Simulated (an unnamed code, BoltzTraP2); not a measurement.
**Carriers in MnO2**

Wanted: the gap, valleys, effective masses and constant-relaxation-time transport of MnO2.

Main program and level: unnamed code; DFT LDA+U, scalar-relativistic, plane waves, PAW.

### 1. The structure

The structure is trigonal, space group R-3m (No. 166). Conventional cell: a = 2.857 Å, b = 2.857 Å, c = 13.752 Å, α = 90.00°, β = 90.00°, γ = 120.00°. Nearest to Mn lie 6 O at 1.90 Å. O has 3 Mn at 1.90 Å nearest. Farther neighbours and most contacts between anions are not listed.

### 2. A first look on a coarse mesh

A coarse mesh with broad smearing shows cheaply whether there is a gap and how far the cell is from rest, and whether the moments survive. The later settings follow from it.

input.yaml

```yaml
crystal:
  lattice:
    - [1.428435, 0.824707, 4.583932]
    - [-1.428435, 0.824707, 4.583932]
    - [0.0, -1.649414, 4.583932]
  atoms:
    - { symbol: Mn, position: [1.0, 0.0, 0.0], spin: 4.0 }
    - { symbol: O, position: [0.264364, 0.264364, 0.264364] }
    - { symbol: O, position: [0.735636, 0.735636, 0.735636] }
kpoints:
  mp_grid: { grid: [9, 9, 9] }
hamiltonian:
  xc: lda
  hubbard: { sites: [{ species: Mn, l: d, u_eff: 3.9 }] }
scf:
  occupations: { method: gaussian, width: 0.1 }
  lower_state_search: "off"
output:
  forces: true
  stress: true
  eigenvalues: true
  populations: true
magnetization:
  spin_polarized: true
```

Launch:

```bash
> dft run input.yaml --threads 2 --pin off --max-ram 5120MiB --backend cpu --events-out ev --progress --plain --runs-dir out
```

Numbers of over 12 decimals in the logs are rounded to 6 here.

Output:

```text
basis.fft_grid_basis auto: the FFT boxes are laid along the combinations [[1, 0, -1], [0, 1, -1], [0, 0, 1]] of the cell's own vectors, 2.857, 2.857 and 4.872 Å long. The dense box has 20×20×36 points. Along the cell's own vectors, as sized, it would have 36×36×36, 3.24 times as many. Of the 12 symmetry operations that the crystal satisfies within crystal.symmetry.tolerance (time reversal apart; of a slab, those that [...]
Mn: projections on atomic orbitals take those of the free atom [Ne] 3s2 3p6 3d5 4s2, of charge +0.00 (hamiltonian.pseudopotentials.projection_atoms); the dataset's partial waves leave at most 9.0e-7 of an orbital's norm unspanned inside its sphere
O: projections on atomic orbitals take those of the free atom [He] 2s2 2p4, of charge +0.00 (hamiltonian.pseudopotentials.projection_atoms); the dataset's partial waves leave at most 1.9e-8 of an orbital's norm unspanned inside its sphere
Engine: dft, x86_64-unknown-linux-gnu
Pseudopotentials: kind: paw
Pseudopotential: Mn, paw, valence charge 15, recommended cutoff 420 eV (normal), Mn.paw
Pseudopotential: O, paw, valence charge 6, recommended cutoff 420 eV (normal), O.paw
Functional definition: SPW92
  exchange = slater_x
  correlation = pw_c
Crystal: 3 atoms, lattice volume = 32.400 Å³
Basis set: ecut = 420 eV, 651 PW (Γ), FFT grids on a1−a3, a2−a3, a3
Bands: 20, of which v1, the nominal top of the filled ones, is band 14 counted from 1 (13 counted from 0)
Symmetry: 12 space group operations
Space group: R-3m (ITA 166), of the structure as read, at distance tolerance 3.2e-5 Å
Magnetic group: BNS 166.97 (UNI 1327), of the structure as read, at distance tolerance 3.2e-5 Å
k-points: 85 of 729
Non-local potential: Mn, projectors of the file, l = 0: 3, l = 1: 2, l = 2: 3, l = 3: 1
Non-local potential: O, projectors of the file, l = 0: 2, l = 1: 2, l = 2: 1
PAW form: soft (Blöchl's): semilocal exchange-correlation on the pseudo side does not see the compensation charge
PAW frozen core: Mn, regenerated for the run's functional, and the local potential with it (the file was generated under x = pbe(κ = 0.804, μ = 0.219515), c = pbe(β = 0.066725))
PAW frozen core: O, regenerated for the run's functional, and the local potential with it (the file was generated under x = pbe(κ = 0.804, μ = 0.219515), c = pbe(β = 0.066725))
PAW one-centre angular grid: Mn, 590 points (default); XC on 64 Gauss nodes
PAW one-centre angular grid: O, 110 points (default); XC on 64 Gauss nodes
Initial density: superposition of atomic densities (chi_scale 0.1, normalization cell, long waves kept (reshape's long-wave potential 0.12 eV rms))
Starting moments: Σ|m| = 4 μB on 1 of 3 sites
Initial wavefunctions: pseudopotential atomic-orbital guess
Functional: x = slater, c = lda
SCF iter   1: F=—  HF=-4950.349667 eV  |F-HF|=—  |Δ(HF+E_count)|=         —  Δρ=1.11e-1 (↑1.11e-1 ↓1.07e-1)  dr2=1.62e1  dr2_m=2.08e-1  M=3.006 μB ∫|m|=3.621 μB  β_m=0.30  ethr=3.10e-3  ⟨swp⟩=5.8  Hψ=14768  notcnv=0
preconditioner: auto → none  [metal: Δε(μ)=0.062 eV  Ē_g=14.092 eV  σ=0.100 eV  W_gap=0.33  n_scr=8 (ndim 8)  ℏωp=28.4 eV  f_vac=0.071  D(μ)=0.29/eV (n_scr^D=0)  sad-step TF]
SCF iter   2: F=—  HF=-4948.638320 eV  |F-HF|=—  |Δ(HF+E_count)|=    1.71e0  Δρ=3.86e-2 (↑3.82e-2 ↓3.86e-2)  dr2=9.71e-1  dr2_m=2.09e-1  M=3.000 μB ∫|m|=3.832 μB  β_m=0.30  ethr=3.10e-3  ⟨swp⟩=3.5  Hψ=8524  notcnv=0  defer=303
Mixer restart at iter 2: flushing history
spin-set hold released at iteration 2 (the charge has settled, or the pull on large starting moments outlasts its swing): the magnetisation degrees of freedom join the quasi-Newton model from the next iteration; the mixer history was flushed
SCF iter   3: F=—  HF=-4948.573419 eV  |F-HF|=—  |Δ(HF+E_count)|=   6.49e-2  Δρ=2.78e-2 (↑2.78e-2 ↓2.18e-2)  dr2=2.37e-1  dr2_m=1.08e-1  M=3.000 μB ∫|m|=3.781 μB  β_m=0.51  ethr=3.10e-3  ⟨swp⟩=2.8  Hψ=5965  notcnv=0  defer=322
SCF iter   4: F=—  HF=-4948.838620 eV  |F-HF|=—  |Δ(HF+E_count)|=   2.65e-1  Δρ=2.41e-2 (↑2.41e-2 ↓7.82e-3)  dr2=2.44e-1  dr2_m=3.25e-2  M=3.000 μB ∫|m|=3.620 μB  β_m=0.60  ethr=8.77e-4  ⟨swp⟩=3.4  Hψ=5986  notcnv=0  defer=322
SCF iter   5: F=—  HF=-4948.904036 eV  |F-HF|=—  |Δ(HF+E_count)|=   6.54e-2  Δρ=1.96e-2 (↑1.34e-2 ↓1.96e-2)  dr2=3.37e-1  dr2_m=4.21e-3  M=3.000 μB ∫|m|=3.577 μB  β_m=0.48  ethr=8.77e-4  ⟨swp⟩=3.0  Hψ=6861  notcnv=0  defer=324
SCF iter   6: F=—  HF=-4948.865444 eV  |F-HF|=—  |Δ(HF+E_count)|=   3.86e-2  Δρ=7.84e-3 (↑1.51e-3 ↓7.84e-3)  dr2=1.92e-2  dr2_m=4.78e-3  M=3.000 μB ∫|m|=3.520 μB  β_m=0.72  ethr=8.77e-4  ⟨swp⟩=2.0  Hψ=4747  notcnv=0  defer=325
SCF iter   7: F=—  HF=-4948.870650 eV  |F-HF|=—  |Δ(HF+E_count)|=   5.21e-3  Δρ=3.73e-3 (↑1.96e-3 ↓3.73e-3)  dr2=6.03e-3  dr2_m=8.09e-4  M=3.000 μB ∫|m|=3.455 μB  β_m=0.70  ethr=7.13e-5  ⟨swp⟩=2.5  Hψ=5272  notcnv=0  defer=325
SCF iter   8: F=—  HF=-4948.870391 eV  |F-HF|=—  |Δ(HF+E_count)|=   2.59e-4  Δρ=1.59e-3 (↑2.71e-4 ↓1.59e-3)  dr2=8.00e-4  dr2_m=2.20e-4  M=3.000 μB ∫|m|=3.422 μB  β_m=0.76  ethr=2.23e-5  ⟨swp⟩=2.2  Hψ=5128  notcnv=0  defer=325
SCF iter   9: F=—  HF=-4948.870437 eV  |F-HF|=—  |Δ(HF+E_count)|=   4.52e-5  Δρ=9.12e-5 (↑4.35e-5 ↓9.12e-5)  dr2=4.24e-6  dr2_m=3.66e-7  M=3.000 μB ∫|m|=3.404 μB  β_m=0.80  ethr=2.96e-6  ⟨swp⟩=1.8  Hψ=3938  notcnv=0  defer=325
SCF iter  10: F=—  HF=-4948.870440 eV  |F-HF|=—  |Δ(HF+E_count)|=   3.18e-6  Δρ=5.09e-5 (↑5.09e-5 ↓1.86e-5)  dr2=9.11e-7  dr2_m=1.78e-7  M=3.000 μB ∫|m|=3.405 μB  β_m=0.90  ethr=1.57e-8  ⟨swp⟩=2.2  Hψ=4792  notcnv=0  defer=325
iter 11 met the thresholds in force, and the SCF goes on: an eigenvalue changes by 0.53 meV, over its tolerance of 0.50 meV (output.eigenvalues, Limitations)
SCF iter  11: F=-4948.870440 eV  HF=-4948.870440 eV  |F-HF|=8.59e-9  |Δ(HF+E_count)|=   2.55e-8  Δρ=4.72e-6 (↑4.72e-6 ↓3.55e-6)  dr2=9.74e-9  dr2_m=2.75e-9  M=3.000 μB ∫|m|=3.404 μB  β_m=0.87  ethr=3.70e-10  ⟨swp⟩=9.0  Hψ=16746  notcnv=0
SCF iter  12: F=-4948.870440 eV  HF=-4948.870440 eV  |F-HF|=9.84e-10  |Δ(HF+E_count)|=   1.88e-9  Δρ=1.23e-6 (↑1.09e-6 ↓1.23e-6)  dr2=1.23e-9  dr2_m=5.63e-11  M=3.000 μB ∫|m|=3.404 μB  ethr=3.61e-11  ⟨swp⟩=2.0  Hψ=9998  notcnv=0
SCF 1 converged in 12 iterations: F = -4948.870440 eV  dr2 = 1.23e-9
  greatest PAW one-centre occupation: 1.001 electrons in one spin orbital (limit 2), on the Mn atom at site 0 (counted from 0), in its partial waves of l = 1
SCF converged after 12 iterations
an eigenvalue changed by more than its tolerance at an iteration that met the thresholds in force, so the SCF went on 1 time: the last check found none over its tolerance
Magnetization: 3.0000 μB (15.0000 up, 12.0000 down)
Absolute magnetization: 3.4060 μB (∫|ρ↑−ρ↓|, with the PAW one-centre terms)
Spin contamination: 0.1144 ħ² per cell (⟨S²⟩ above its minimum at these occupations)
Per-site moments (μB) at R_I (Å): [(2.739847, 0.784849), (-0.084922, 0.784849), (-0.084922, 0.784849)]
Free energy (F): -4948.870440 eV
Harris-Foulkes:  -4948.870440 eV  (|F-HF|=9.84e-10)
Internal energy: -4948.870440 eV  (E = F + TS)
E sigma→0 (E₀):  -4948.870440 eV
Fermi energy:    7.953825 eV
--- Per-component energies (eV) ---
  E_band       = -372.633826
  E_kinetic    = 646.545675
  E_local      = -3543.575027  (includes V_loc(G=0)·N_el)
  E_nonlocal   = 341.525204
  E_hartree    = 1439.775757
  E_xc         = -257.004541
  E_vxc        = -330.593038  (∫ρ·V_xc dr)
  E_hubbard    = 2.427405  (on-site DFT+U / exact-exchange correction)
  E_vhub       = -4.994622  (the Hubbard potential's part of the band-sum identity)
  E_paw        = -1530.642980  (= ΣΔE_a)
  E_vpaw       = -361.099641  (= ΣTr[D̂ρ^β])
  E_aug_tail   = 0.004912  (compensation charges beyond the density's cutoff)
  E_ewald      = -2048.504641
  E_core_change = 0.577796  (= ΣΔE_core)
  E_smearing   = -0.000000  (= −TS)
  E_closure    = -0.000000  (closes the sum)
  Σ components = -4948.870440   (vs F -4948.870440, Δ=0.00e0)
--- Forces (eV/Å), atoms counted from 1 ---
  atom   1  Mn     0.00000000     0.00000000     0.00000000
  atom   2  O      0.00000000    -0.00000000     0.30088085
  atom   3  O     -0.00000000     0.00000000    -0.30088085
  max |Σ_I F_I| component: 8.41e-30 eV/Å
--- Stress (GPa, compression-positive) ---
       -3.012970       0.000000      -0.000000
        0.000000      -3.012970      -0.000000
       -0.000000      -0.000000      -4.015869
  P = ⅓ Tr σ = -3.3473 GPa (-33.473 kbar)
--- Band table (eV; the first three rows and the last of 170) ---
  k-point 0 ↑: bands = [... 10 lower, 3.4377, 6.3667, 6.3874, 6.3874, 6.6973, 10.2763, 10.2763, 14.6477, ... 2 higher]
  k-point 1 ↑: bands = [... 10 lower, 3.2799, 5.8476, 6.4444, 6.5095, 6.8692, 9.8680, 10.1810, 15.2143, ... 2 higher]
  k-point 2 ↑: bands = [... 10 lower, 2.8836, 5.3363, 6.3476, 6.3741, 6.9622, 9.1584, 10.0286, 16.5637, ... 2 higher]
  k-point 84 ↓: bands = [... 10 lower, 5.6865, 5.9724, 9.6906, 9.8377, 11.0228, 11.9686, 12.2419, 17.3331, ... 2 higher]
Occupation matrices written to <dir>
--- Löwdin populations: 3 sites ---
  site symbol       q [e]    m [muB]
     0     Mn     13.6029     3.1340
     1      O      6.6364    -0.0790
     2      O      6.6364    -0.0790
  spilling = 0.004599 (of n_electrons = 27.000000)
```

Run time: 2 s. Hardware: 2 threads of AMD EPYC 9R45, shared host; peak memory 0.45 GiB; 3.8 s of CPU time.

Numbers from this step:

```yaml
free_energy: -4948.8704 eV
magnetization: 3.000 μB
absolute_magnetization: 3.406 μB
site_moments: 2.740, -0.08492, -0.08492 μB
pressure: -3.347 GPa
energy_per_atom: -1649.6235 eV
volume_per_atom: 10.80 Å³
gap_by_spin: 1.858, 2.773 eV
vbm_k: 0.4444, 0.4444, -0.4444
cbm_k: 0.2222, 0.2222, -0.4444
gap_on_the_ground_state_mesh: 1.858 eV
direct_gap_on_the_ground_state_mesh: 2.047 eV
```

Site moment by atom:

```csv
atom,site moment (μB)
Mn1,2.74
O2,-0.08
O3,-0.08
```

Force by atom:

```
atom  x (eV/Å)  y (eV/Å)  z (eV/Å)   size
 Mn1     0.000     0.000     0.000  0.000
  O2     0.000     0.000     0.301  0.301
  O3     0.000     0.000    -0.301  0.301
```

The cell starts stretched (-3.3 GPa), and the mesh shows a gap of 1.86 eV.

(Continued in part 2 of 5.)

[Launcher and loader lines and one remark on files are left out of these logs.]

[Logs are printed without paths, hosts, clocks, repeated set-up lines and the standing remarks that a program may print on its own settings, such as how far it seeks lower states.]

[Hosts, paths, dates, database ids (printed as entryN), source tags and the programs' standing remarks are cut or masked in the printed files.]
